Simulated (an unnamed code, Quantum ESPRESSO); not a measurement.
# ScBi (Fm-3m): zone-centre phonons, part 2 of 2

Which modes does ScBi (Fm-3m) have at the zone centre?

Quantum ESPRESSO 7.5; DFT PBEsol, scalar-relativistic, plane waves, PseudoDojo norm-conserving pseudopotentials.

So far. Step 5 (Zone-centre response): The acoustic modes at Γ come out as far as 3.8 cm⁻¹ from zero, where they should vanish, a small numerical error. The relaxed cell has a = 5.940 Å (conventional setting).

**6. Modes with the sum rule**

A rigid shift of the crystal must cost nothing, but grids and finite bases break this; the acoustic sum rule is imposed before the matrix is diagonalised again.

The input, dynmat.in:

```
&input
   fildyn = 'g.dyn'
   asr = 'simple'
   fileig = 'dynmat.eig'
/
```

On the command line:

```console
$ dynmat.x -in dynmat.in > dynmat.out
```

Numbers of over 12 decimals in the logs are rounded to 6 here.

The program printed:

```text
[banner, memory and clock lines left out]
Program DYNMAT v.7.5

     Reading Dynamical Matrix from file g.dyn
     ...Force constants read
     ...epsilon and Z* not read (not found on file)
     A direction for q was not specified:TO-LO splitting will be absent

     Polarizability (A^3 units)
     multiply by 1.000000 for Clausius-Mossotti correction
         0.000000    0.000000    0.000000
         0.000000    0.000000    0.000000
         0.000000    0.000000    0.000000

     IR activities are in (D/A)^2/amu units

# mode   [cm-1]    [THz]      IR
    1      0.00    0.0000    0.0000
    2      0.00    0.0000    0.0000
    3      0.00    0.0000    0.0000
    4    193.94    5.8140    0.0000
    5    193.94    5.8140    0.0000
    6    193.94    5.8140    0.0000
```

Hardware: 1 thread of Arm Neoverse N1, shared host.

Unit eigenvectors of the mass-weighted matrix after the sum rule; no LO-TO term. Modes at Γ, with each element's share of the kinetic energy:

```
mode  frequency (cm⁻¹)  symmetry  Sc %  Bi %
   1               0.0  acoustic    18    82
   2               0.0  acoustic    18    82
   3               0.0  acoustic    18    82
   4             193.9       T1u    82    18
   5             193.9       T1u    82    18
   6             193.9       T1u    82    18
```

Displacements in mode 5 (193.9 cm⁻¹), the largest set to 1:
```
Sc1  0.00  0.00  1.00
Bi2  0.00  0.00 -0.22
```

The rule moves no optical mode by more than 0.1 cm⁻¹.

**7. Sum rules set otherwise: a sum rule for molecules or wires on a crystal**

This rule also removes rotations, which suits wires and not a crystal; it is tried to see the harm.

The input, dynmat.in:

```
&input
   fildyn = 'g.dyn'
   asr = 'one-dim'
   fileig = 'dynmat.eig'
/
```

On the command line:

```console
$ dynmat.x -in dynmat.in > dynmat.out
```

The program printed:

```text
[banner, memory and clock lines left out]
Program DYNMAT v.7.5

     Reading Dynamical Matrix from file g.dyn
     ...Force constants read
     ...epsilon and Z* not read (not found on file)
asr rotation axis in 1D system=    3
     Acoustic Sum Rule: || Z*(ASR) - Z*(orig)|| =    0.000000E+00
     Acoustic Sum Rule: ||dyn(ASR) - dyn(orig)||=    2.105012E-01
     A direction for q was not specified:TO-LO splitting will be absent

     Polarizability (A^3 units)
     multiply by 1.000000 for Clausius-Mossotti correction
         0.000000    0.000000    0.000000
         0.000000    0.000000    0.000000
         0.000000    0.000000    0.000000

     IR activities are in (D/A)^2/amu units

# mode   [cm-1]    [THz]      IR
    1     -0.00   -0.0000    0.0000
    2     -0.00   -0.0000    0.0000
    3     -0.00   -0.0000    0.0000
    4      0.00    0.0000    0.0000
    5    193.87    5.8122    0.0000
    6    193.87    5.8122    0.0000
```

The run ended normally, but on settings that are not sound.

The fault: a sum rule for molecules or wires on a crystal; 1 optical mode is projected out to zero frequency, as if it were a rotation.

For a crystal the rule has to be 'simple' or 'crystal'.

Zone-centre frequencies as printed; negative means imaginary. Modes:

```
mode  frequency (cm⁻¹)
   1                 0
   2                 0
   3                 0
   4                 0
   5             193.9
   6             193.9
```

**8. The same in the unnamed code**

The same cell goes through another code, with its own cutoff. It uses its own PAW datasets, so the potentials differ. Its k mesh is centred on Γ.

This step: DFT PBEsol, scalar-relativistic, plane waves, PAW (unnamed code).

The input, input.yaml:

```yaml
crystal:
  lattice:
    - [-2.970194678, 0.0, 2.970194678]
    - [0.0, 2.970194678, 2.970194678]
    - [-2.970194678, 2.970194678, 0.0]
  atoms:
    - { symbol: Sc, position: [0.5, 0.5, 0.5] }
    - { symbol: Bi, position: [0.0, 0.0, 0.0] }
kpoints:
  mp_grid: { grid: [10, 10, 10] }
hamiltonian:
  xc: pbesol
scf:
  occupations: { method: cold, width: 0.27211 }
output:
  eigenvalues: true
phonons:
  method: dfpt
```

On the command line:

```console
$ dft run input.yaml --threads 4 --pin off --max-ram 8192MiB --backend cpu --events-out ev --progress --plain --runs-dir out
```

The program printed:

```text
Engine: dft, aarch64-unknown-linux-gnu
Pseudopotentials: kind: paw
Pseudopotential: Sc, paw, valence charge 11, recommended cutoff 420 eV (normal), Sc.paw
Pseudopotential: Bi, paw, valence charge 15, recommended cutoff 420 eV (normal), Bi.paw
Functional definition: PBEsol
  exchange = pbesol_x
  correlation = pbesol_c
Crystal: 2 atoms, lattice volume = 52.406 Å³
Basis set: ecut = 420 eV, 965 PW (Γ), exchange–correlation on 60×60×60 points (8 copies of the dense FFT grid, shifted against one another)
Bands: 17, of which v1, the nominal top of the filled ones, is band 13 counted from 1 (12 counted from 0)
Symmetry: 48 space group operations
k-points: 102 of 1000 (irreducible under 8 space group operations, time reversal used)
Non-local potential: Sc, projectors of the file, l = 0: 3, l = 1: 2, l = 2: 3, l = 3: 1
Non-local potential: Bi, projectors of the file, l = 0: 2, l = 1: 2, l = 2: 2, l = 3: 2
PAW form: soft (Blöchl's): semilocal exchange-correlation on the pseudo side does not see the compensation charge
PAW frozen core: Sc, regenerated for the run's functional, and the local potential with it (the file was generated under x = pbe(κ = 0.804, μ = 0.219515), c = pbe(β = 0.066725))
PAW frozen core: Bi, regenerated for the run's functional, and the local potential with it (the file was generated under x = pbe(κ = 0.804, μ = 0.219515), c = pbe(β = 0.066725))
PAW one-centre angular grid: Sc, 590 points (default); XC on 64 Gauss nodes
PAW one-centre angular grid: Bi, 590 points (default); XC on 64 Gauss nodes
Initial density: superposition of atomic densities (neutral atoms: chi_scale 0, normalization atom), corrected by the library's trained network
Initial wavefunctions: pseudopotential atomic-orbital guess
Functional: x = pbesol(κ = 0.804, μ = 0.123457), c = pbesol(β = 0.046)
SCF iter   1: F=—  HF=-14354.850235 eV  |F-HF|=—  |Δ(HF+E_count)|=         —  Δρ=5.21e-3  dr2=2.04e-2  ethr=1.77e-3  ⟨swp⟩=5.0  Hψ=15492  notcnv=0
automatic band count: the SCF goes on with 21 bands, as 17 were too few: they end inside the smearing window of the response
preconditioner: auto → Kerker (q_TF=auto, 2.427 Å⁻¹)  [metal: Δε(μ)=0.144 eV  Ē_g=8.347 eV  σ=0.272 eV  W_gap=0.37  n_scr=14 (ndim 8)  ℏωp=14.5 eV  f_vac=0.000  D(μ)=0.26/eV (n_scr^D=0)]
SCF iter   2: F=—  HF=-14354.845024 eV  |F-HF|=—  |Δ(HF+E_count)|=   5.21e-3  S|Δr|=    0.00e0  Δρ=1.29e-3  dr2=1.24e-3  ethr=7.86e-5  ⟨swp⟩=1.0  Hψ=2958  notcnv=0
SCF iter   3: F=—  HF=-14354.844809 eV  |F-HF|=—  |Δ(HF+E_count)|=   2.15e-4  S|Δr|=    0.00e0  Δρ=5.40e-4  dr2=1.77e-4  ethr=4.76e-6  ⟨swp⟩=2.3  Hψ=2514  notcnv=0
SCF iter   4: F=—  HF=-14354.844817 eV  |F-HF|=—  |Δ(HF+E_count)|=   8.32e-6  S|Δr|=    0.00e0  Δρ=1.48e-4  dr2=1.97e-5  ethr=6.80e-7  ⟨swp⟩=2.1  Hψ=2146  notcnv=0
SCF iter   5: F=—  HF=-14354.844819 eV  |F-HF|=—  |Δ(HF+E_count)|=   2.02e-6  S|Δr|=    0.00e0  Δρ=2.99e-5  dr2=6.35e-7  ethr=7.60e-8  ⟨swp⟩=2.0  Hψ=2314  notcnv=0
SCF iter   6: F=—  HF=-14354.844817 eV  |F-HF|=—  |Δ(HF+E_count)|=   2.50e-6  S|Δr|=    0.00e0  Δρ=8.76e-6  dr2=3.87e-8  ethr=2.44e-9  ⟨swp⟩=2.1  Hψ=2289  notcnv=0
SCF iter   7: F=—  HF=-14354.844817 eV  |F-HF|=—  |Δ(HF+E_count)|=   1.07e-8  S|Δr|=    0.00e0  Δρ=2.18e-6  dr2=2.21e-9  ethr=1.49e-10  ⟨swp⟩=2.8  Hψ=3259  notcnv=0
SCF iter   8: F=—  HF=-14354.844817 eV  |F-HF|=—  |Δ(HF+E_count)|=  4.60e-10  S|Δr|=    0.00e0  Δρ=3.22e-7  dr2=6.23e-11  ethr=8.50e-12  ⟨swp⟩=2.2  Hψ=3167  notcnv=0
SCF iter   9: F=-14354.844817 eV  HF=-14354.844817 eV  |F-HF|=1.82e-12  |Δ(HF+E_count)|=  1.27e-11  S|Δr|=    0.00e0  Δρ=4.22e-8  dr2=4.88e-13  ethr=1.00e-12  ⟨swp⟩=10.3  Hψ=10593  notcnv=0
SCF 1 converged in 9 iterations: F = -14354.844817 eV  dr2 = 4.88e-13
  greatest PAW one-centre occupation: 0.998 electrons in one spin orbital (limit 2), on the Sc atom at site 0 (counted from 0), in its partial waves of l = 0
DFPT response loops at Γ: preconditioner auto → Kerker (q_TF=auto, 2.427 Å⁻¹) (partly filled bands, converged f_vac=0.000); β = 1.00, the filter's whole step (`scf.mixing.beta` (0.50) is not read by the response loops under this deck's `scf.mixing.preconditioner`; to damp them name `kerker` or `kerker_dos`, under which they read `scf.mixing.beta`, and type it under 1.00, their step now; both keys bind the ground state too); Broyden in place of MSR1
SCF converged after 9 iterations
Stability not checked: this state was not tested for a lower state beside it, because cold or Methfessel-Paxton smearing, or corrected tetrahedra, fill the levels in a way that the test cannot read (fill_not_monotonic; see scf.lower_state_search)
Free energy (F): -14354.844817 eV
Harris-Foulkes:  -14354.844817 eV  (|F-HF|=1.82e-12)
Internal energy: -14354.849325 eV  (E = F + TS)
E sigma→0 (E₀):  -14354.846319 eV
Entropy (-TS):   0.004508 eV (2.254 meV/atom)
Fermi energy:    11.217094 eV
Step filling:    the computed levels leave a gap of 0.0000 eV = 0.0 smearing widths at the electron count; against every level under it full and every level over it empty, smearing changes F+E_penalty+E_count by +0.050 meV and its σ→0 estimate by -1.452 meV
--- Per-component energies (eV) ---
  E_band       = -234.886432
  E_kinetic    = 567.072828
  E_local      = -2252.877980  (includes V_loc(G=0)·N_el)
  E_nonlocal   = 643.164595
  E_hartree    = 742.640624
  E_xc         = -254.168280
  E_vxc        = -273.741741  (∫ρ·V_xc dr)
  E_paw        = -11442.355592  (= ΣΔE_a)
  E_vpaw       = -403.784923  (= ΣTr[D̂ρ^β])
  E_aug_tail   = -0.000447  (compensation charges beyond the density's cutoff)
  E_ewald      = -2358.543851
  E_core_change = 0.218777  (= ΣΔE_core)
  E_smearing   = 0.004508  (= −TS)
  E_closure    = 0.000000  (closes the sum)
  Σ components = -14354.844817   (vs F -14354.844817, Δ=0.00e0)
--- Band table (eV; the first three rows and the last of 102) ---
  k-point 0: bands = [... 9 lower, -0.5854, 11.9419, 11.9419, 11.9419, 12.3814, 12.3814, 12.5696, 12.5696, ... 4 higher]
  k-point 1: bands = [... 9 lower, -0.4859, 10.9947, 11.4488, 11.4488, 12.1006, 12.1006, 12.4963, 13.5010, ... 4 higher]
  k-point 2: bands = [... 9 lower, -0.2040, 9.3949, 10.6673, 10.6673, 12.2755, 12.2755, 12.5233, 14.5417, ... 4 higher]
  k-point 101: bands = [... 9 lower, 0.8013, 7.5134, 10.3011, 10.3011, 10.7668, 12.8321, 13.2721, 13.2721, ... 4 higher]
--- Phonons (Γ-DFPT): 2 representative perturbations + reference, on 102 of 1000 k-points (Σ response iterations 6) ---
  k mesh reduced under 8 symmetry operations, with k and −k counted as one. Each operation leaves every solved perturbation unchanged. A smaller set is not used because it would not reduce the number of displacements times k-points to solve
  ASR residual: 7.794e-6 → 0.000e0 eV/Å²; symmetrization residual: 1.100e-6 eV/Å²
  ASR residual per site (eV/Å²): 4.98e-6 7.79e-6
  Γ frequencies (cm⁻¹): 0.00 0.00 0.00 194.19 194.19 194.19
  non-analytic LO–TO correction: not included (Born effective charges unavailable; polar crystals: no LO–TO splitting at Γ)
```

Elapsed: 13 s, on 4 threads; peak memory 0.64 GiB; 49 s of CPU time.

This step gave:

```yaml
sum_rule_residual_before_enforcement: 7.79e-6 eV/Å²
highest_optical_zone_centre_mode_no_lo_to_term: 194.2 cm⁻¹
lowest_optical_zone_centre_mode: 194.2 cm⁻¹
```

**9. The two compared: QE PseudoDojo and the unnamed code, PAW**

Worked out from the results:

```yaml
root_mean_square_difference: 0.25 cm⁻¹
largest_difference: 0.25 cm⁻¹
```

Frequencies side by side, by row:

```
q (reciprocal lattice)  mode  QE PseudoDojo (cm⁻¹)  unnamed, PAW (cm⁻¹)
                 0 0 0     1                     0                   0
                 0 0 0     2                     0                   0
                 0 0 0     3                     0                   0
                 0 0 0     4                 193.9               194.2
                 0 0 0     5                 193.9               194.2
                 0 0 0     6                 193.9               194.2
```

At the zone centre the largest difference (acoustic modes at Γ apart) is 0.1 % of the highest mode.

**10. Outcome**

| Item | Value |
| --- | --- |
| space group after relaxation | Fm-3m |
| volume per atom | 26.2 Å³ |
| highest optical zone-centre mode (no LO-TO term) | 193.9 cm⁻¹ |
| imaginary optical modes at the zone centre (no q mesh in this session) | none |
| largest difference from the unnamed code, PAW | 0.25 cm⁻¹ |

What this shows: At the PBEsol level the optical modes of ScBi (Fm-3m) at the zone centre lie at 194 cm⁻¹. QE PseudoDojo and the unnamed code, PAW agree to 0.25 cm⁻¹ (0.1 % of the highest mode compared) on all solved modes but the acoustic ones at Γ, without the LO-TO term. These are harmonic frequencies at zero temperature: anharmonic shifts and linewidths and thermal expansion are left out. Spin-orbit coupling is left out, which can matter for the heavy elements here. In a metal the frequencies hang on the k mesh and the smearing, most of all near Kohn anomalies. The structure comes from a database and need not be the phase that is stable at ambient conditions.

[Host names and launcher messages were left out of these logs when they were recorded.]

[Logs are printed without paths, hosts, clocks, repeated set-up lines and the standing remarks that a program may print on its own settings, such as how far it seeks lower states.]

[Hosts, paths, dates, database ids (printed as entryN), source tags and the programs' standing remarks are cut or masked in the printed files.]
